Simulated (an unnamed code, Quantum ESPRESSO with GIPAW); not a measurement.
# From a shielding tensor to span, skew and asymmetry: 33S in K3SbS4

A GIPAW calculation (PBEsol, plane-wave PAW, Quantum ESPRESSO with GIPAW in a patched development version; no macroscopic shape term) gives this shielding tensor, in ppm and Cartesian axes, for one S site of K3SbS4 (atom 5; bound to SbK6; site symmetry 3m):

```
    221.39      148.40     -148.40
    148.40      221.39     -148.40
   -148.40     -148.40      221.39
```

The cell is the I-43m form of a database entry, atoms relaxed, static and at 0 K, with no spin-orbit coupling beside its heavy atoms.

**Task.** Find the isotropic shielding, the principal values, span and skew, and the reduced anisotropy and asymmetry.

1. The isotropic value is a third of the trace: (221.39 + 221.39 + 221.39) / 3 = 221.4 ppm.

2. Line positions depend to first order on the symmetric part alone, (σ + σᵀ)/2, which here differs from the tensor by rounding at most. Less the isotropic value it is

```
      0.00      148.40     -148.40
    148.40        0.00     -148.40
   -148.40     -148.40        0.00
```

3. For this traceless matrix D, let p = tr(D²)/6 = 22023 and q = det(D)/2 = 3268148. With φ = arccos(q / p^(3/2)) / 3 = 0.00°, the eigenvalues are 2√p cos(φ + 120°·m): 296.8, -148.4 and -148.4. So σ11 = 73.0, σ22 = 73.0 and σ33 = 518.2 ppm.

4. Span Ω = σ33 − σ11 = 445.2 ppm. Skew κ = 3(σ_iso − σ22)/Ω = 1.00.

5. In the Haeberlen order, zz is the value farthest from σ_iso (518.2), yy the nearest (73.0). The reduced anisotropy is σ_zz − σ_iso = 296.8 ppm and η = (σ_yy − σ_xx)/(σ_zz − σ_iso) = 0.00. η = 0 and κ = ±1 follow from the axis through the site.

6. From the shielding alone, a static powder pattern of a rigid site is 445.2 ppm wide, with its peak 445.2 ppm from the most shielded edge; the quadrupolar coupling of this nucleus reshapes it and can swamp it.

Measured cost of this study's runs, whether or not they are used above (PBEsol, K3SbS4, 8 atoms, k-mesh 7×7×7, cutoff 55 Ry), all on 4 MPI ranks of Arm Neoverse N1, shared host:

| program | run | wall time |
| --- | --- | --- |
| Quantum ESPRESSO's pw.x | SCF | 2 min |
| Quantum ESPRESSO's gipaw.x | NMR shieldings | 36 min |

Each time is that of one step. Some steps read the files of earlier runs, which need not all be listed here.

[Banner, clock, file and message-heading lines were taken out of the pw.x and gipaw.x logs.]

[Logs are printed without paths, hosts, clocks, repeated set-up lines and the standing remarks that a program may print on its own settings, such as how far it seeks lower states.]

[Hosts, paths, dates, database ids (printed as entryN), source tags and the programs' standing remarks are cut or masked in the printed files.]

[This study's Quantum ESPRESSO runs used a patched development version (8.0dev).]
